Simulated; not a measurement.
**KLaMgWO6 (F-43m): the dielectric response by several routes**

How strongly does KLaMgWO6 (F-43m) screen? Routes: perturbation theory, a sum over states and the RPA step of G0W0.

Method: linear response on PBE, plane waves, PAW.

### 1. Starting point

The structure is cubic, space group F-43m (No. 216). Conventional cell: a = 7.993 Å, b = 7.993 Å, c = 7.993 Å, α = 90.00°, β = 90.00°, γ = 90.00°. Nearest to K lie 12 O at 2.83 Å. La has 12 O at 2.83 Å nearest. Nearest to Mg lie 6 O at 2.06 Å. W has 6 O at 1.94 Å nearest. O has 1 W at 1.94 Å and 1 Mg at 2.06 Å and 2 La at 2.83 Å and 2 K at 2.83 Å nearest. Farther neighbours and most contacts between anions are not listed.

The cell and positions are those that the Materials Project relaxed with its own functionals (PBE, PBE+U or r2SCAN), kept fixed. Spin-orbit coupling is left out unless a step names it.

### 2. Response to a homogeneous field

The response to a uniform field gives ε∞, a yardstick for the screening that GW builds on its mesh.

This step: dielectric response by perturbation theory, PBE, plane waves, PAW; PAW set soft_1.

File input.yaml:

```yaml
crystal:
  lattice:
    - [0.0, 3.99643456, 3.99643456]
    - [3.99643456, 0.0, 3.99643456]
    - [3.99643456, 3.99643456, 0.0]
  atoms:
    - { symbol: K, position: [0.75, 0.75, 0.75] }
    - { symbol: La, position: [0.25, 0.25, 0.25] }
    - { symbol: Mg, position: [0.0, 0.0, 0.0] }
    - { symbol: W, position: [0.5, 0.5, 0.5] }
    - { symbol: O, position: [0.74286857, 0.25713143, 0.25713143] }
    - { symbol: O, position: [0.25713143, 0.74286857, 0.74286857] }
    - { symbol: O, position: [0.74286857, 0.74286857, 0.25713143] }
    - { symbol: O, position: [0.25713143, 0.25713143, 0.74286857] }
    - { symbol: O, position: [0.25713143, 0.74286857, 0.25713143] }
    - { symbol: O, position: [0.74286857, 0.25713143, 0.74286857] }
kpoints:
  mp_grid: { grid: [4, 4, 4] }
hamiltonian:
  xc: pbe
  pseudopotentials: { kind: paw, paw: { folder: soft_1 } }
scf:
  occupations: { method: fixed }
dielectric: {}
```

Started as:

```sh
$ dft run input.yaml --threads 2 --pin off --max-ram 92160MiB --backend cuda --events-out ev --progress --plain --runs-dir out --devices 1 --max-vram 13GiB
```

Numbers of over 12 decimals in the logs are rounded to 6 here.

What it wrote:

```text
GPUs: using 1 of 1 available (devices: 1).
Engine: dft, x86_64-unknown-linux-gnu
Pseudopotentials: kind: paw
Pseudopotential: K, paw, valence charge 9, recommended cutoff 420 eV (normal), soft_1/K.paw
Pseudopotential: La, paw, valence charge 11, recommended cutoff 420 eV (normal), soft_1/La.paw
Pseudopotential: Mg, paw, valence charge 10, recommended cutoff 420 eV (normal), soft_1/Mg.paw
Pseudopotential: W, paw, valence charge 14, recommended cutoff 420 eV (normal), soft_1/W.paw
Pseudopotential: O, paw, valence charge 6, recommended cutoff 420 eV (normal), soft_1/O.paw
Functional definition: PBE
  parameter kappa = 0.804
  parameter beta = 0.066725
  exchange = pbe_x(kappa = kappa, mu = beta*pi^2/3)
  correlation = pbe_c(beta = beta)
device memory: the entry about to start is reckoned to put 2.0 GiB on a device that reports 43.0 GiB free (of which the cap on the GPU budget leaves the run 13.0 GiB)
GPU FFT provider: cuFFT
GPU libraries: cuBLAS 13.8.2, cuFFT 12.4.0, cuSOLVER 12.3.4
Crystal: 10 atoms, lattice volume = 127.658 Å³
Basis set: ecut = 420 eV, 2445 PW (Γ), exchange–correlation on 80×80×80 points (8 copies of the dense FFT grid, shifted against one another)
Bands: 50, of which v1, the nominal top of the filled ones, is band 40 counted from 1 (39 counted from 0)
Symmetry: 24 space group operations
k-points: 18 of 64 (irreducible under 4 space group operations, time reversal used)
Non-local potential: K, projectors of the file, l = 0: 3, l = 1: 2, l = 2: 2
Non-local potential: La, projectors of the file, l = 0: 3, l = 1: 2, l = 2: 2, l = 3: 3
Non-local potential: Mg, projectors of the file, l = 0: 3, l = 1: 2, l = 2: 1
Non-local potential: W, projectors of the file, l = 0: 3, l = 1: 2, l = 2: 2, l = 3: 1
Non-local potential: O, projectors of the file, l = 0: 2, l = 1: 2, l = 2: 1
PAW form: soft (Blöchl's): semilocal exchange-correlation on the pseudo side does not see the compensation charge
PAW one-centre angular grid: K, 110 points (default); XC on 64 Gauss nodes
PAW one-centre angular grid: La, 590 points (default); XC on 64 Gauss nodes
PAW one-centre angular grid: Mg, 110 points (default); XC on 64 Gauss nodes
PAW one-centre angular grid: W, 590 points (default); XC on 64 Gauss nodes
PAW one-centre angular grid: O, 110 points (default); XC on 64 Gauss nodes
Initial density: superposition of atomic densities (chi_scale 0.1, normalization cell, long waves kept (reshape's long-wave potential 0.01 eV rms))
Initial wavefunctions: pseudopotential atomic-orbital guess
GPU buffer pool allocated for 64000 grid points (all kernels)
GPU transforms: local potential and band sums: pruned to the plane-wave sphere, on 40×40×40
Functional: x = pbe(κ = 0.804, μ = 0.219515), c = pbe(β = 0.066725)
SCF iter   1: F=—  HF=-23517.707119 eV  |F-HF|=—  |Δ(HF+E_count)|=         —  Δρ=8.22e-2  dr2=1.72e1  ethr=3.10e-3  ⟨swp⟩=4.0  Hψ=2902  notcnv=0  defer=54
preconditioner: auto → Resta (q_TF=auto, 2.524 Å⁻¹)  ε∞=7.1  [insulator: Δε(μ)=1.737 eV  Ē_g=10.280 eV  n_scr=26 (ndim 8)  ℏωp=25.5 eV  f_vac=0.000  ε∞_Penn≈7.1]
SCF iter   2: F=—  HF=-23513.959645 eV  |F-HF|=—  |Δ(HF+E_count)|=    3.75e0  Δρ=3.71e-2  dr2=2.18e0  ethr=3.10e-3  ⟨swp⟩=2.7  Hψ=1875  notcnv=0  defer=57
SCF iter   3: F=—  HF=-23513.545787 eV  |F-HF|=—  |Δ(HF+E_count)|=   4.14e-1  Δρ=1.29e-2  dr2=2.20e-1  ethr=2.73e-3  ⟨swp⟩=4.4  Hψ=2659  notcnv=0  defer=72
SCF iter   4: F=—  HF=-23513.536779 eV  |F-HF|=—  |Δ(HF+E_count)|=   9.01e-3  Δρ=5.96e-3  dr2=5.10e-2  ethr=2.76e-4  ⟨swp⟩=3.1  Hψ=1605  notcnv=0  defer=59
SCF iter   5: F=—  HF=-23513.536678 eV  |F-HF|=—  |Δ(HF+E_count)|=   1.01e-4  Δρ=2.18e-3  dr2=1.07e-2  ethr=6.38e-5  ⟨swp⟩=3.5  Hψ=1343  notcnv=0  defer=133
SCF iter   6: F=—  HF=-23513.535518 eV  |F-HF|=—  |Δ(HF+E_count)|=   1.16e-3  Δρ=5.05e-4  dr2=6.61e-4  ethr=1.33e-5  ⟨swp⟩=2.3  Hψ=1302  notcnv=0  defer=126
SCF iter   7: F=—  HF=-23513.535344 eV  |F-HF|=—  |Δ(HF+E_count)|=   1.74e-4  Δρ=1.58e-4  dr2=6.97e-5  ethr=8.26e-7  ⟨swp⟩=2.7  Hψ=1493  notcnv=0  defer=137
SCF iter   8: F=—  HF=-23513.535280 eV  |F-HF|=—  |Δ(HF+E_count)|=   6.37e-5  Δρ=3.68e-5  dr2=3.33e-6  ethr=8.71e-8  ⟨swp⟩=2.2  Hψ=1422  notcnv=0  defer=136
SCF iter   9: F=—  HF=-23513.535362 eV  |F-HF|=—  |Δ(HF+E_count)|=   8.18e-5  Δρ=1.38e-5  dr2=4.96e-7  ethr=4.17e-9  ⟨swp⟩=2.1  Hψ=1559  notcnv=0  defer=70
SCF iter  10: F=—  HF=-23513.535362 eV  |F-HF|=—  |Δ(HF+E_count)|=   3.20e-9  Δρ=2.85e-6  dr2=1.49e-8  ethr=6.19e-10  ⟨swp⟩=2.0  Hψ=1500  notcnv=0  defer=70
SCF iter  11: F=—  HF=-23513.535362 eV  |F-HF|=—  |Δ(HF+E_count)|=   8.08e-9  Δρ=1.14e-6  dr2=1.93e-9  ethr=1.86e-11  ⟨swp⟩=2.0  Hψ=1546  notcnv=0  defer=70
SCF iter  12: F=—  HF=-23513.535362 eV  |F-HF|=—  |Δ(HF+E_count)|=  7.93e-10  Δρ=4.07e-7  dr2=1.69e-10  ethr=2.41e-12  ⟨swp⟩=2.0  Hψ=1557  notcnv=0  defer=70
SCF iter  13: F=-23513.535362 eV  HF=-23513.535362 eV  |F-HF|=3.64e-11  |Δ(HF+E_count)|=  1.09e-11  Δρ=2.04e-7  dr2=5.13e-11  ethr=1.00e-12  ⟨swp⟩=9.4  Hψ=3459  notcnv=0
SCF 1 converged in 13 iterations: F = -23513.535362 eV  dr2 = 5.13e-11
  greatest PAW one-centre occupation: 1.000 electrons in one spin orbital (limit 2), on the Mg atom at site 2 (counted from 0), in its partial waves of l = 0
the response reads at least the filled bands of the reference SCF and the lowest empty band at each k-point, and that SCF's band table does not vouch for those bands. The notice of the band table in this run's record says why
device memory: the entry about to start is reckoned to put 0.8 GiB on a device that reports 42.9 GiB free (of which the cap on the GPU budget leaves the run 13.0 GiB)
NSCF: frozen V_eff on 1 k-points
device memory: the entry about to start is reckoned to put 0.1 GiB on a device that reports 42.9 GiB free (of which the cap on the GPU budget leaves the run 13.0 GiB)
device memory: the entry about to start is reckoned to put 1.4 GiB on a device that reports 42.9 GiB free (of which the cap on the GPU budget leaves the run 13.0 GiB)
DFPT response loops at Γ: preconditioner auto → Resta (q_TF=auto, 2.524 Å⁻¹)  ε∞=4.9 (no band partly filled); β = 1.00, the filter's whole step (`scf.mixing.beta` (0.50) is not read by the response loops at its default; to damp them type it under 1.00, their step now; it binds the ground state too); Broyden in place of MSR1
── the response to a field inside a basis, on 4×4×4 k-points: an SCF that follows is theirs, and a resumed run solves both again ──
device memory: the entry about to start is reckoned to put 0.3 GiB on a device that reports 46.9 GiB free (of which the cap on the GPU budget leaves the run 13.0 GiB)
GPU FFT provider: cuFFT
GPU libraries: cuBLAS 13.8.2, cuFFT 12.4.0, cuSOLVER 12.3.4
Bands: 41, of which v1, the nominal top of the filled ones, is band 40 counted from 1 (39 counted from 0)
k-points: 10 of 64 (irreducible under 6 space group operations, time reversal used)
Initial density: handed on by an earlier stage of this run
Initial wavefunctions: pseudopotential atomic-orbital guess (no wavefunctions were taken with the density)
GPU buffer pool allocated for 64000 grid points (all kernels)
GPU transforms: band sums: pruned to the plane-wave sphere, on 40×40×40
Eigensolver: Dense (10 Hₖ)
SCF iter   1: F=—  HF=-23513.311348 eV  |F-HF|=—  |Δ(HF+E_count)|=         —  Δρ=5.55e-4  dr2=1.03e-4  ethr=1.00e-1
preconditioner: auto → Resta (q_TF=auto, 2.524 Å⁻¹)  ε∞=7.3  [insulator: Δε(μ)=2.648 eV  Ē_g=10.139 eV  n_scr=26 (ndim 8)  ℏωp=25.5 eV  f_vac=0.002  ε∞_Penn≈7.3]
SCF iter   2: F=—  HF=-23513.311429 eV  |F-HF|=—  |Δ(HF+E_count)|=   8.14e-5  Δρ=3.04e-4  dr2=4.06e-5  ethr=1.28e-7
SCF iter   3: F=—  HF=-23513.311471 eV  |F-HF|=—  |Δ(HF+E_count)|=   4.24e-5  Δρ=1.14e-4  dr2=1.18e-5  ethr=5.07e-8
SCF iter   4: F=—  HF=-23513.311470 eV  |F-HF|=—  |Δ(HF+E_count)|=   1.19e-6  Δρ=2.06e-5  dr2=4.03e-7  ethr=1.48e-8
SCF iter   5: F=-23513.311471 eV  HF=-23513.311471 eV  |F-HF|=2.65e-8  |Δ(HF+E_count)|=   3.41e-7  Δρ=5.38e-6  dr2=4.09e-8  ethr=5.04e-10
SCF 1 converged in 5 iterations: F = -23513.311471 eV  dr2 = 4.09e-8
device memory: the entry about to start is reckoned to put 0.1 GiB on a device that reports 45.6 GiB free (of which the cap on the GPU budget leaves the run 12.9 GiB)
device memory: the entry about to start is reckoned to put 1.7 GiB on a device that reports 46.2 GiB free (of which the cap on the GPU budget leaves the run 12.8 GiB)
DFPT response loops at Γ: preconditioner auto → Resta (q_TF=auto, 2.524 Å⁻¹)  ε∞=4.8 (no band partly filled); β = 1.00, the filter's whole step (`scf.mixing.beta` (0.50) is not read by the response loops at its default; to damp them type it under 1.00, their step now; it binds the ground state too); Broyden in place of MSR1
SCF converged after 13 iterations
Free energy (F): -23513.535362 eV
Harris-Foulkes:  -23513.535362 eV  (|F-HF|=3.64e-11)
Internal energy: -23513.535362 eV  (E = F + TS)
E sigma→0 (E₀):  -23513.535362 eV
Fermi energy:    9.110922 eV
--- Per-component energies (eV) ---
  E_band       = -588.864300
  E_kinetic    = 1937.434009
  E_local      = -5239.686665  (includes V_loc(G=0)·N_el)
  E_nonlocal   = 583.500469
  E_hartree    = 1910.628992
  E_xc         = -1003.172726
  E_vxc        = -1125.381311  (∫ρ·V_xc dr)
  E_paw        = -16052.233443  (= ΣΔE_a)
  E_vpaw       = -565.993783  (= ΣTr[D̂ρ^β])
  E_aug_tail   = 0.004767  (compensation charges beyond the density's cutoff)
  E_ewald      = -5650.010765
  E_smearing   = -0.000000  (= −TS)
  E_closure    = 0.000000  (closes the sum)
  Σ components = -23513.535362   (vs F -23513.535362, Δ=0.00e0)
--- Band table (eV; the first three rows and the last of 18) ---
  k-point 0: bands = [... 36 lower, 8.6172, 9.1109, 9.1109, 9.1109, 11.8624, 11.8624, 11.8624, 12.3522, ... 6 higher]
  k-point 1: bands = [... 36 lower, 8.4955, 8.8179, 8.8179, 8.9702, 11.9704, 12.0478, 12.0478, 12.3413, ... 6 higher]
  k-point 2: bands = [... 36 lower, 8.3038, 8.5377, 8.5377, 8.7910, 12.0397, 12.1326, 12.1326, 12.3359, ... 6 higher]
  k-point 17: bands = [... 36 lower, 7.9633, 8.0084, 8.5158, 8.7531, 12.0032, 12.2586, 12.2680, 12.2914, ... 6 higher]
--- Dielectric response (ions clamped): 3 representative field directions + reference, inside a basis on a mesh of 64 k-points (Σ response iterations 15) ---
  ε∞ (high-frequency dielectric tensor):
        4.870194    -0.000000    -0.000000
       -0.000000     4.870194     0.000000
       -0.000000     0.000000     4.870194
  Born effective charges Z* (e; rows j = field, columns β = displacement):
    site 0:
         1.16784   -0.00000   -0.00000
        -0.00000    1.16784    0.00000
         0.00000    0.00000    1.16784
    site 1:
         4.56399   -0.00000    0.00000
        -0.00000    4.56399    0.00000
        -0.00000    0.00000    4.56399
    site 2:
         2.81070   -0.00000   -0.00000
        -0.00000    2.81070    0.00000
        -0.00000    0.00000    2.81070
    site 3:
         6.68941   -0.00000   -0.00000
        -0.00000    6.68941    0.00000
        -0.00000    0.00000    6.68941
    site 4:
        -3.72952    0.00000    0.00000
        -0.00000   -1.94323   -0.41724
         0.00000   -0.41724   -1.94323
    site 5:
        -3.72952   -0.00000   -0.00000
         0.00000   -1.94323    0.41724
        -0.00000    0.41724   -1.94323
    site 6:
        -1.94323    0.41724    0.00000
         0.41724   -1.94323   -0.00000
         0.00000   -0.00000   -3.72952
    site 7:
        -1.94323   -0.41724   -0.00000
        -0.41724   -1.94323    0.00000
         0.00000   -0.00000   -3.72952
    site 8:
        -1.94323   -0.00000   -0.41724
        -0.00000   -3.72952   -0.00000
        -0.41724   -0.00000   -1.94323
    site 9:
        -1.94323   -0.00000    0.41724
         0.00000   -3.72952   -0.00000
         0.41724    0.00000   -1.94323
  Z* charge neutrality: 5.965e-3 e pre-enforcement
  solved inside a basis spanned on kpoints, on 4×4×4 k-points, its susceptibility summed on 8×8×8: ε∞ is read to err by 2.1e-2, Z* by 2.5e-2 e (field_mesh: kpoints solves on kpoints); Z* is corrected for what the basis lacks
```

It took 25 s on 1 × NVIDIA H100 80GB HBM3 (shared by 6 runs) with 2 threads of AMD EPYC 7R13 (Zen 3), shared host; peak memory 1.5 GiB; 35 s of CPU time.

This step gave:

* stated error of ε∞: 0.021

One over ε∞ averages 0.21, somewhat under the quarter of exact exchange in PBE0.

High-frequency dielectric tensor:

```
4.87 0.00 0.00
0.00 4.87 0.00
0.00 0.00 4.87
```

Born effective charge (e), principal values of the symmetric part by kind of site:

| atom | atoms with these values | low | middle | high | mean |
| --- | --- | --- | --- | --- | --- |
| K1 | 1 | 1.17 | 1.17 | 1.17 | 1.17 |
| La2 | 1 | 4.56 | 4.56 | 4.56 | 4.56 |
| Mg3 | 1 | 2.81 | 2.81 | 2.81 | 2.81 |
| W4 | 1 | 6.69 | 6.69 | 6.69 | 6.69 |
| O5 | 6 | -3.73 | -2.36 | -1.53 | -2.54 |

In full for La2:

```
4.56 0.00 0.00
0.00 4.56 0.00
0.00 0.00 4.56
```

### 3. Independent-particle spectrum

The independent-particle spectrum shows where the oscillator strength lies, before excitons and local fields.

This step: independent-particle optics on PBE, plane waves, PAW; PAW set soft_1.

input.yaml, as its differences from that of step 2:

```diff
@@ -17,3 +17,3 @@
 kpoints:
-  mp_grid: { grid: [4, 4, 4] }
+  mp_grid: { grid: [6, 6, 6] }
 hamiltonian:
@@ -23,2 +23,4 @@
   occupations: { method: fixed }
-dielectric: {}
+  n_extra_bands: 87
+output:
+  optics: { e_range: [0, 25], de: 0.1, sigma: 0.2 }
```

What it wrote:

```text
[...]
GPUs: using 1 of 1 available (devices: 1).
[...]
GPU FFT provider: cuFFT
GPU libraries: cuBLAS 13.8.2, cuFFT 12.4.0, cuSOLVER 12.3.4
Crystal: 10 atoms, lattice volume = 127.658 Å³
Basis set: ecut = 420 eV, 2445 PW (Γ)
Bands: 127, of which v1, the nominal top of the filled ones, is band 40 counted from 1 (39 counted from 0)
Symmetry: 24 space group operations
[...]
k-points: 16 of 216 (time reversal used)
[...]
GPU buffer pool allocated for 64000 grid points (all kernels)
[...]
SCF iter   1: F=—  HF=-23517.707960 eV  |F-HF|=—  |Δ(HF+E_count)|=         —  Δρ=8.22e-2  dr2=1.71e1  ethr=3.10e-3  ⟨swp⟩=4.0  Hψ=7270  notcnv=0  defer=1289
[...]
SCF iter  12: F=-23513.536637 eV  HF=-23513.536637 eV  |F-HF|=0.00e0  |Δ(HF+E_count)|=  7.28e-12  Δρ=5.61e-8  dr2=2.70e-12  ethr=1.00e-12  ⟨swp⟩=12.4  Hψ=15429  notcnv=0
SCF 1 converged in 12 iterations: F = -23513.536637 eV  dr2 = 2.70e-12
[...]
Optics k sum: 0 of 16 k-points
Optics k sum: 1 of 16 k-points
[...]
Optics k sum: 16 of 16 k-points
[...]
SCF converged after 12 iterations
Free energy (F): -23513.536637 eV
[...]
Internal energy: -23513.536637 eV  (E = F + TS)
E sigma→0 (E₀):  -23513.536637 eV
Fermi energy:    9.110438 eV
[...]
--- Band table (eV; the first three rows and the last of 16) ---
  k-point 0: bands = [... 36 lower, 8.6167, 9.1104, 9.1104, 9.1104, 11.8625, 11.8625, 11.8625, 12.3520, ... 83 higher]
  k-point 1: bands = [... 36 lower, 8.5562, 8.9649, 8.9649, 9.0430, 11.9221, 11.9720, 11.9720, 12.3456, ... 83 higher]
  k-point 2: bands = [... 36 lower, 8.4214, 8.6701, 8.6701, 8.8876, 12.0089, 12.0993, 12.0993, 12.3379, ... 83 higher]
  k-point 15: bands = [... 36 lower, 7.9005, 8.1453, 8.3497, 8.8883, 11.8808, 12.2708, 12.2764, 12.2877, ... 83 higher]
```

The job ended after 13 s (1 × NVIDIA H100 80GB HBM3 (shared by 6 runs) with 2 threads; peak memory 1.9 GiB).

Numbers from this step:

- ε∞ without local fields (xx, yy, zz): 5.606, 5.606, 5.606
- electrons in the f-sum (xx, yy, zz): 55.10, 55.10, 55.10
- bands in the explicit sum (the static value is completed to all bands): 127

The sum gives ε∞ = 5.61 without local fields.

The ε₂, xx=yy=zz has structure finer than the step of the table below, so its rows give means over 1 eV, whole bins alone (the curve runs from 0 to 25 eV). Peaks (eV: height): 4.2: 8.33, 9.4: 5.58, 20.6: 4.67.

Independent particles, no local fields, Gaussian width 0.2 eV. ε₂, xx=yy=zz against photon energy; means over each step:

| photon energy (eV) | ε₂, xx=yy=zz |
| --- | --- |
| 1 | 0 |
| 2 | 0.00123 |
| 3 | 1.62 |
| 4 | 6.56 |
| 5 | 4.97 |
| 6 | 3.37 |
| 7 | 3.69 |
| 8 | 2.70 |
| 9 | 3.66 |
| 10 | 4.07 |
| 11 | 2.81 |
| 12 | 1.46 |
| 13 | 1.02 |
| 14 | 1.20 |
| 15 | 1.66 |
| 16 | 1.44 |
| 17 | 1.90 |
| 18 | 1.79 |
| 19 | 1.44 |
| 20 | 2.99 |
| 21 | 4.15 |
| 22 | 2.40 |
| 23 | 0.927 |
| 24 | 0.802 |

(Part 1 of 2 ends here.)

[Paths, hosts, dates, memory and timing lines, banners, echoed tables and standing remarks are left out of the program output.]

[Logs are printed without paths, hosts, clocks, repeated set-up lines and the standing remarks that a program may print on its own settings, such as how far it seeks lower states.]

[Runs of the session that timed out or met a known fault of the program may be left out.]

[Cells called generated may have been cut or substituted from an entry of the Crystallography Open Database or the Materials Project.]

[Hosts, paths, dates, database ids (printed as entryN), source tags and the programs' standing remarks are cut or masked in the printed files.]
